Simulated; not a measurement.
# V_O (0) in a 24-atom cell of ScOF (P2_1/c)

How does the lattice of ScOF (P2_1/c) respond to V_O at charge 0, and which states lie at the filling edge? The model is a cell of 24 host atoms with 1 O taken out.

Program: an electronic-structure code. Level of theory: plane-wave PAW DFT, LDA; relaxation and single points of a defect supercell. Results are calculated unless marked as measured.

## (1) Starting point

The cell holds 23 atoms: 8 Sc, 7 O and 8 F. Its edges and angles: a = 7.229 Å, b = 6.580 Å, c = 7.183 Å, α = 63.2°, β = 66.1°, γ = 62.5°. It derives from ScOF (space group P2_1/c). Nearest the centre at fractional (0.393, 0.595, 0.860): Sc5 at 2.04 Å, Sc3 at 2.06 Å, Sc7 at 2.06 Å, Sc2 at 2.10 Å, F22 at 2.52 Å, O10 at 2.54 Å, O12 at 2.58 Å, O11 at 2.58 Å.

Screening for the image-charge correction: ε∞ = principal values (3.34, 3.98, 4.07), ε0 = principal values (8.42, 12.91, 13.84), computed on the host (DFPT, PBEsol, on the LDA cell), and a cell off the functional's own equilibrium shifts the ionic part.

The cell's shortest repeat is 6.6 Å.

## (2) Geometry, LDA

Each atom starts 0.05 Å or so off its site in a random direction. Forces are taken at one point at (¼, ¼, ¼).

File q0.relax/input.yaml:

```yaml
crystal:
  lattice:
    - [-0.89416533, 5.06642423, 5.07834328]
    - [4.19723903, 0.0, 5.0670198]
    - [5.09140436, 5.06642423, -0.01132348]
  atoms:
    - { symbol: Sc, position: [0.03325598, 0.25494326, 0.43756937] }
    - { symbol: Sc, position: [0.53325598, 0.75494326, 0.93756937] }
    - { symbol: Sc, position: [0.43756937, 0.77423139, 0.53325598] }
    - { symbol: Sc, position: [0.93756937, 0.27423139, 0.03325598] }
    - { symbol: Sc, position: [0.46674402, 0.24505674, 0.06243063] }
    - { symbol: Sc, position: [0.96674402, 0.74505674, 0.56243063] }
    - { symbol: Sc, position: [0.06243063, 0.72576861, 0.96674402] }
    - { symbol: Sc, position: [0.56243063, 0.22576861, 0.46674402] }
    - { symbol: O, position: [0.10650854, 0.90539729, 0.63976347] }
    - { symbol: O, position: [0.60650854, 0.40539729, 0.13976347] }
    - { symbol: O, position: [0.13976347, 0.34833069, 0.10650854] }
    - { symbol: O, position: [0.63976347, 0.84833069, 0.60650854] }
    - { symbol: O, position: [0.39349146, 0.59460271, 0.86023653] }
    - { symbol: O, position: [0.89349146, 0.09460271, 0.36023653] }
    - { symbol: O, position: [0.36023653, 0.15166931, 0.39349146] }
    - { symbol: O, position: [0.86023653, 0.65166931, 0.89349146] }
    - { symbol: F, position: [0.02013192, 0.63726424, 0.30559629] }
    - { symbol: F, position: [0.52013192, 0.13726424, 0.80559629] }
    - { symbol: F, position: [0.30559629, 0.53700755, 0.52013192] }
    - { symbol: F, position: [0.80559629, 0.03700755, 0.02013192] }
    - { symbol: F, position: [0.47986808, 0.86273576, 0.19440371] }
    - { symbol: F, position: [0.97986808, 0.36273576, 0.69440371] }
    - { symbol: F, position: [0.19440371, 0.96299245, 0.97986808] }
    - { symbol: F, position: [0.69440371, 0.46299245, 0.47986808] }
  supercell: [1, 1, 1]
  defects: [{ vacancy: 12 }]
basis:
  ecutwfc: 420
  xc_grid: 2
hamiltonian:
  xc: lda
  pseudopotentials: { kind: paw, paw: { folder: soft_1 }, xc_functional: pbe }
kpoints:
  mp_grid: { grid: [1, 1, 1], shift: [0.25, 0.25, 0.25] }
scf:
  occupations: { method: fixed }
  max_iter: 60
output:
  forces: true
  charged_corrections:
    epsilon: [[3.35, 0.0, -0.09], [0.0, 4.07, 0.0], [-0.09, 0.0, 3.97]]
    static_epsilon: [[8.55, 0.0, -0.76], [0.0, 13.84, 0.0], [-0.76, 0.0, 12.78]]
relax:
  f_tol: 0.02
  max_steps: 80
  random_displacement: { amplitude: 0.05, seed: 2869 }
checkpoint:
  write: "../q0.relax.run"
  compress: false
  write_wavefunctions: true
  write_every: 100000
```

Run with:

```
> dft run input.yaml --threads 4 --pin off --max-ram 15073MiB --backend cpu --events-out ev --progress --plain --runs-dir out
```

Numbers of over 12 decimals in the logs are rounded to 6 here.

Log:

```text
[... repeated set-up lines and file paths are left out, and long positions are rounded to six places ...]
Engine: dft, x86_64-unknown-linux-gnu
Pseudopotentials: kind: paw
Pseudopotential: Sc, paw, valence charge 11, recommended cutoff 420 eV (normal), soft_1/Sc.paw
Pseudopotential: O, paw, valence charge 6, recommended cutoff 420 eV (normal), soft_1/O.paw
Pseudopotential: F, paw, valence charge 7, recommended cutoff 420 eV (normal), soft_1/F.paw
Functional definition: SPW92
  exchange = slater_x
  correlation = pw_c
Crystal: 23 atoms, lattice volume = 261.891 Å³
Basis set: ecut = 420 eV, 5067 PW (Γ), exchange–correlation on 100×90×100 points (8 copies of the dense FFT grid, shifted against one another)
Bands: 116, of which v1, the nominal top of the filled ones, is band 93 counted from 1 (92 counted from 0)
Symmetry: 1 space group operations
k-points: 1
Non-local potential: Sc, projectors of the file, l = 0: 3, l = 1: 2, l = 2: 3, l = 3: 1
Non-local potential: O, projectors of the file, l = 0: 2, l = 1: 2, l = 2: 1
Non-local potential: F, projectors of the file, l = 0: 2, l = 1: 2, l = 2: 1
PAW form: soft (Blöchl's): semilocal exchange-correlation on the pseudo side does not see the compensation charge
PAW frozen core: Sc, regenerated for the run's functional, and the local potential with it (the file was generated under x = pbe(κ = 0.804, μ = 0.219515), c = pbe(β = 0.066725))
PAW frozen core: O, regenerated for the run's functional, and the local potential with it (the file was generated under x = pbe(κ = 0.804, μ = 0.219515), c = pbe(β = 0.066725))
PAW frozen core: F, regenerated for the run's functional, and the local potential with it (the file was generated under x = pbe(κ = 0.804, μ = 0.219515), c = pbe(β = 0.066725))
PAW one-centre angular grid: Sc, 590 points (default); XC on 64 Gauss nodes
PAW one-centre angular grid: O, 110 points (default); XC on 64 Gauss nodes
PAW one-centre angular grid: F, 110 points (default); XC on 64 Gauss nodes
Initial density: superposition of atomic densities (chi_scale 0.1, normalization cell, long waves kept (reshape's long-wave potential 0.16 eV rms))
Initial wavefunctions: pseudopotential atomic-orbital guess
Functional: x = slater, c = lda
SCF iter   1: F=—  HF=-27043.719542 eV  |F-HF|=—  |Δ(HF+E_count)|=         —  Δρ=3.67e-1  dr2=4.83e2  ethr=3.10e-3  ⟨swp⟩=5.0  Hψ=387  notcnv=0  defer=21
preconditioner: auto → Resta (q_TF=auto, 2.577 Å⁻¹)  ε∞=7.8  [insulator: Δε(μ)=0.118 eV  Ē_g=9.686 eV  n_scr=70 (ndim 8)  ℏωp=25.3 eV  f_vac=0.000  ε∞_Penn≈7.8]
SCF iter   2: F=—  HF=-27018.712019 eV  |F-HF|=—  |Δ(HF+E_count)|=    2.50e1  Δρ=2.29e-1  dr2=7.74e1  ethr=3.10e-3  ⟨swp⟩=5.0  Hψ=408  notcnv=0  defer=18
SCF iter   3: F=—  HF=-26998.985251 eV  |F-HF|=—  |Δ(HF+E_count)|=    1.97e1  Δρ=8.14e-2  dr2=1.28e1  ethr=3.10e-3  ⟨swp⟩=3.0  Hψ=251  notcnv=0  defer=20
SCF iter   4: F=—  HF=-26996.183802 eV  |F-HF|=—  |Δ(HF+E_count)|=    2.80e0  Δρ=2.32e-2  dr2=2.33e0  ethr=3.10e-3  ⟨swp⟩=3.0  Hψ=218  notcnv=0  defer=20
SCF iter   5: F=—  HF=-26995.674090 eV  |F-HF|=—  |Δ(HF+E_count)|=   5.10e-1  Δρ=1.67e-2  dr2=1.08e0  ethr=1.25e-3  ⟨swp⟩=2.0  Hψ=129  notcnv=0  defer=20
SCF iter   6: F=—  HF=-26995.483678 eV  |F-HF|=—  |Δ(HF+E_count)|=   1.90e-1  Δρ=1.17e-2  dr2=5.09e-1  ethr=5.80e-4  ⟨swp⟩=2.0  Hψ=145  notcnv=0  defer=21
SCF iter   7: F=—  HF=-26995.350306 eV  |F-HF|=—  |Δ(HF+E_count)|=   1.33e-1  Δρ=5.30e-3  dr2=1.08e-1  ethr=2.73e-4  ⟨swp⟩=2.0  Hψ=168  notcnv=0  defer=21
SCF iter   8: F=—  HF=-26995.322736 eV  |F-HF|=—  |Δ(HF+E_count)|=   2.76e-2  Δρ=2.63e-3  dr2=2.60e-2  ethr=5.82e-5  ⟨swp⟩=3.0  Hψ=143  notcnv=0  defer=21
SCF iter   9: F=—  HF=-26995.314888 eV  |F-HF|=—  |Δ(HF+E_count)|=   7.85e-3  Δρ=7.60e-4  dr2=2.42e-3  ethr=1.40e-5  ⟨swp⟩=3.0  Hψ=162  notcnv=0  defer=21
SCF iter  10: F=—  HF=-26995.314175 eV  |F-HF|=—  |Δ(HF+E_count)|=   7.13e-4  Δρ=1.78e-4  dr2=6.93e-5  ethr=1.30e-6  ⟨swp⟩=3.0  Hψ=174  notcnv=0  defer=21
SCF iter  11: F=—  HF=-26995.314174 eV  |F-HF|=—  |Δ(HF+E_count)|=   8.41e-7  Δρ=6.04e-5  dr2=1.04e-5  ethr=3.73e-8  ⟨swp⟩=2.0  Hψ=179  notcnv=0  defer=21
SCF iter  12: F=-26995.314171 eV  HF=-26995.314174 eV  |F-HF|=2.83e-6  |Δ(HF+E_count)|=   2.17e-8  Δρ=4.06e-5  dr2=3.67e-6  ethr=5.38e-9  ⟨swp⟩=4.0  Hψ=317  notcnv=0
SCF 1 converged in 12 iterations: F = -26995.314171 eV  dr2 = 3.67e-6
  greatest PAW one-centre occupation: 0.999 electrons in one spin orbital (limit 2), on the Sc atom at site 7 (counted from 0), in its partial waves of l = 0
relax step   1: F+E_penalty+E_count = -26995.31417138 eV  Δ(F+E_penalty+E_count) = +0.000e0 eV  max|allowed force component| = 1.077e0 eV/Å  Δτ_max = 0.0000 Å  (12 SCF iters, dr2 threshold 1.00e-5 eV, accepted)
[... the SCF cycles and remarks between the steps are left out from here to the last step ...]
relax step   2: F+E_penalty+E_count = -26995.65848261 eV  Δ(F+E_penalty+E_count) = -3.443e-1 eV  max|allowed force component| = 4.015e-1 eV/Å  Δτ_max = 0.0716 Å  (6 SCF iters, dr2 threshold 7.24e-5 eV, accepted)
relax step   3: F+E_penalty+E_count = -26995.73556055 eV  Δ(F+E_penalty+E_count) = -7.708e-2 eV  max|allowed force component| = 2.309e-1 eV/Å  Δτ_max = 0.1236 Å  (6 SCF iters, dr2 threshold 1.01e-5 eV, accepted)
relax step   4: F+E_penalty+E_count = -26995.75136388 eV  Δ(F+E_penalty+E_count) = -1.580e-2 eV  max|allowed force component| = 7.391e-2 eV/Å  Δτ_max = 0.0306 Å  (5 SCF iters, dr2 threshold 7.42e-6 eV, accepted)
relax step   5: F+E_penalty+E_count = -26995.75259159 eV  Δ(F+E_penalty+E_count) = -1.228e-3 eV  max|allowed force component| = 2.299e-2 eV/Å  Δτ_max = 0.0197 Å  (6 SCF iters, dr2 threshold 5.60e-7 eV, accepted)
SCF iter   1: F=—  HF=-26995.753030 eV  |F-HF|=—  |Δ(HF+E_count)|=         —  Δρ=5.13e-4  dr2=4.81e-4  ethr=2.33e-6  ⟨swp⟩=4.0  Hψ=219  notcnv=0  defer=21
SCF iter   2: F=—  HF=-26995.752876 eV  |F-HF|=—  |Δ(HF+E_count)|=   1.54e-4  Δρ=2.33e-4  dr2=8.52e-5  ethr=2.59e-7  ⟨swp⟩=2.0  Hψ=169  notcnv=0  defer=18
SCF iter   3: F=—  HF=-26995.752830 eV  |F-HF|=—  |Δ(HF+E_count)|=   4.67e-5  Δρ=9.39e-5  dr2=1.81e-5  ethr=4.58e-8  ⟨swp⟩=2.0  Hψ=157  notcnv=0  defer=18
SCF iter   4: F=—  HF=-26995.752826 eV  |F-HF|=—  |Δ(HF+E_count)|=   3.80e-6  Δρ=2.52e-5  dr2=6.76e-7  ethr=9.75e-9  ⟨swp⟩=2.0  Hψ=151  notcnv=0  defer=18
SCF iter   5: F=-26995.752826 eV  HF=-26995.752826 eV  |F-HF|=5.60e-8  |Δ(HF+E_count)|=   7.46e-8  Δρ=6.36e-6  dr2=8.75e-8  ethr=5.38e-11  ⟨swp⟩=6.0  Hψ=354  notcnv=0
SCF 6 converged in 5 iterations: F = -26995.752826 eV  dr2 = 8.75e-8
relax step   6: F+E_penalty+E_count = -26995.75282558 eV  Δ(F+E_penalty+E_count) = -2.340e-4 eV  max|allowed force component| = 4.406e-3 eV/Å  Δτ_max = 0.0061 Å  (5 SCF iters, accepted)
NSCF: frozen V_eff on 1 k-points
the band table was solved once a step of the walk had ended and its energy, with any forces and stress, was formed, with the checks that follow a solve (581 applications of the Hamiltonian). They found nothing against the state; [...]
SCF converged after 5 iterations
Free energy (F): -26995.752826 eV
Harris-Foulkes:  -26995.752826 eV  (|F-HF|=5.60e-8)
Internal energy: -26995.752826 eV  (E = F + TS)
E sigma→0 (E₀):  -26995.752826 eV
Fermi energy:    10.449134 eV
--- Per-component energies (eV) ---
  E_band       = -1432.968030
  E_kinetic    = 4429.734939
  E_local      = -12905.070723  (includes V_loc(G=0)·N_el)
  E_nonlocal   = 2237.120728
  E_hartree    = 4675.939616
  E_xc         = -1792.334773
  E_vxc        = -2277.537551  (∫ρ·V_xc dr)
  E_paw        = -10144.204790  (= ΣΔE_a)
  E_vpaw       = -2269.104799  (= ΣTr[D̂ρ^β])
  E_aug_tail   = 0.011504  (compensation charges beyond the density's cutoff)
  E_ewald      = -13500.973175
  E_core_change = 4.023849  (= ΣΔE_core)
  E_smearing   = -0.000000  (= −TS)
  E_closure    = 0.000000  (closes the sum)
  Σ components = -26995.752826   (vs F -26995.752826, Δ=0.00e0)
--- Forces (eV/Å), atoms counted from 1 ---
  atom   1  Sc     0.00065061     0.00155862    -0.00160521
  atom   2  Sc    -0.00172936    -0.00157554     0.00250946
  atom   3  Sc     0.00182623     0.00230513     0.00043389
  atom   4  Sc    -0.00125299    -0.00057081     0.00197177
  atom   5  Sc    -0.00078599     0.00041444     0.00152152
  atom   6  Sc     0.00440751     0.00251270    -0.00223191
  atom   7  Sc     0.00098548    -0.00166241     0.00032066
  atom   8  Sc     0.00111418     0.00180577    -0.00206195
  atom   9  O     -0.00133700    -0.00110486     0.00159437
  atom  10  O     -0.00117265    -0.00063233     0.00130417
  atom  11  O      0.00108441    -0.00088529    -0.00048611
  atom  12  O      0.00072481     0.00040325     0.00105505
  atom  13  O      0.00042432     0.00088654     0.00030051
  atom  14  O     -0.00029529    -0.00082255     0.00048419
  atom  15  O     -0.00101592    -0.00083703    -0.00121451
  atom  16  F     -0.00031738     0.00004758     0.00050519
  atom  17  F     -0.00113337     0.00058630     0.00048889
  atom  18  F     -0.00082537    -0.00082590     0.00078609
  atom  19  F      0.00108572    -0.00015835     0.00041683
  atom  20  F      0.00024531     0.00015468    -0.00164889
  atom  21  F     -0.00122801    -0.00166772    -0.00102798
  atom  22  F      0.00018905     0.00001317    -0.00242218
  atom  23  F     -0.00161406    -0.00004756    -0.00096836
  max |Σ_I F_I| component: 1.02e-4 eV/Å
--- Band table (eV) ---
  k-point 0: bands = ["-39.3875", "-39.3632", "-39.3467", "-39.3090", [... 108 left out ...] "13.5042", "13.6907", "13.7842", "13.8795"]
--- Relaxed structure (6 steps of the walk, 6 accepted, 0 SCFs on fresh bases) ---
  F+E_penalty+E_count = -26995.75282558 eV   max|allowed force component| = 4.406e-3 eV/Å
  atoms:
    - { symbol: Sc, position: [0.035385, 0.251605, 0.439480] }
    - { symbol: Sc, position: [0.533288, 0.755992, 0.941655] }
    - { symbol: Sc, position: [0.440400, 0.773752, 0.531464] }
    - { symbol: Sc, position: [0.938236, 0.274766, 0.032408] }
    - { symbol: Sc, position: [0.468217, 0.242163, 0.065322] }
    - { symbol: Sc, position: [0.968062, 0.742553, 0.566327] }
    - { symbol: Sc, position: [0.061703, 0.723916, 0.972390] }
    - { symbol: Sc, position: [0.562449, 0.224127, 0.467921] }
    - { symbol: O, position: [0.110580, 0.900284, 0.643719] }
    - { symbol: O, position: [0.603107, 0.407993, 0.134976] }
    - { symbol: O, position: [0.144227, 0.350697, 0.103332] }
    - { symbol: O, position: [0.636366, 0.842237, 0.612229] }
    - { symbol: O, position: [0.894266, 0.092892, 0.361482] }
    - { symbol: O, position: [0.360024, 0.152531, 0.396240] }
    - { symbol: O, position: [0.862386, 0.648171, 0.894744] }
    - { symbol: F, position: [0.029239, 0.635024, 0.307519] }
    - { symbol: F, position: [0.532489, 0.138806, 0.802896] }
    - { symbol: F, position: [0.305161, 0.526528, 0.533524] }
    - { symbol: F, position: [0.805211, 0.033398, 0.029397] }
    - { symbol: F, position: [0.457496, 0.866275, 0.198421] }
    - { symbol: F, position: [0.970753, 0.362746, 0.696218] }
    - { symbol: F, position: [0.199469, 0.967658, 0.962334] }
    - { symbol: F, position: [0.698030, 0.471496, 0.466754] }
```

Run time: 8.1 s. Hardware: 4 threads of Intel Xeon Platinum 8175M at 2.50GHz (Skylake/Cascade Lake), shared host; peak memory 0.53 GiB; 27 s of CPU time.

Step by step:

| step | energy less that of the first step (eV) | largest force component (eV/Å) |
| --- | --- | --- |
| 1 | 0.0000 | 1.0766 |
| 2 | -0.3443 | 0.4015 |
| 3 | -0.4214 | 0.2309 |
| 4 | -0.4372 | 0.0739 |
| 5 | -0.4384 | 0.0230 |
| 6 | -0.4387 | 0.0044 |

The atoms that moved most (Å, from the sites as typed, ahead of the random displacement, the mean shift of all atoms taken out):

```csv
atom,dx,dy,dz,length
F20,0.055,-0.100,-0.094,0.147
F22,-0.075,-0.070,0.052,0.115
F23,-0.035,-0.055,0.064,0.091
F17,-0.019,0.042,0.073,0.086
F18,0.024,0.059,-0.053,0.083
F21,0.017,-0.044,-0.044,0.064
F16,-0.008,0.049,0.037,0.062
F19,0.032,0.038,-0.018,0.053
```

Final coordinates:

```xyz
23
Lattice="-0.8942 5.0664 5.0783 4.1972 0.0000 5.0670 5.0914 5.0664 -0.0113" Properties=species:S:1:pos:R:3 pbc="T T T"
Sc    3.2620    2.4059    1.4496
Sc    7.4906    7.4727    6.5282
Sc    5.5597    4.9239    6.1511
Sc    0.4793    4.9177    6.1566
Sc    0.9303    2.7031    3.6041
Sc    5.1345    7.7739    8.6723
Sc    7.9341    5.2392    3.9704
Sc    2.8202    5.2203    3.9867
O     6.9573    3.8216    5.1160
O     1.8604    3.7394    5.1286
O     1.8691    1.2542    2.5083
O     6.0832    6.3259    7.4924
O     1.4307    6.3622    5.0080
O     2.3357    3.8316    2.5967
O     6.5049    8.9024    7.6537
F     4.2049    1.7062    3.3627
F     4.1943    6.7656    3.3984
F     4.6535    4.2491    4.2116
F    -0.4301    4.2285    4.2580
F     4.2371    3.3232    6.7105
F     4.1992    8.4456    6.7600
F     8.7828    5.8862    5.9052
F     3.7313    5.9013    5.9286
```

The largest force component ends at 0.0044 eV/Å, within the tolerance of 0.02 eV/Å. The energy fell by 0.44 eV, counted from the randomly displaced start.

Neighbours of the ideal centre at the end:

```csv
atom,distance (Å)
Sc5,2.061
Sc3,2.071
Sc7,2.071
Sc2,2.127
F22,2.477
O10,2.494
O12,2.530
O11,2.542
O9,2.570
```

(Part 1 of 2 ends here.)

[Logs are printed without paths, hosts, clocks, repeated set-up lines and the standing remarks that a program may print on its own settings, such as how far it seeks lower states.]

[Hosts, paths, dates, database ids (printed as entryN), source tags and the programs' standing remarks are cut or masked in the printed files.]

[A defect's name tells the site on which it was built; relaxed atoms can leave that site.]

[For some hosts the program warned that the k-mesh of the response run may be too coarse for force constants and the static dielectric constant; such warnings are not shown here.]
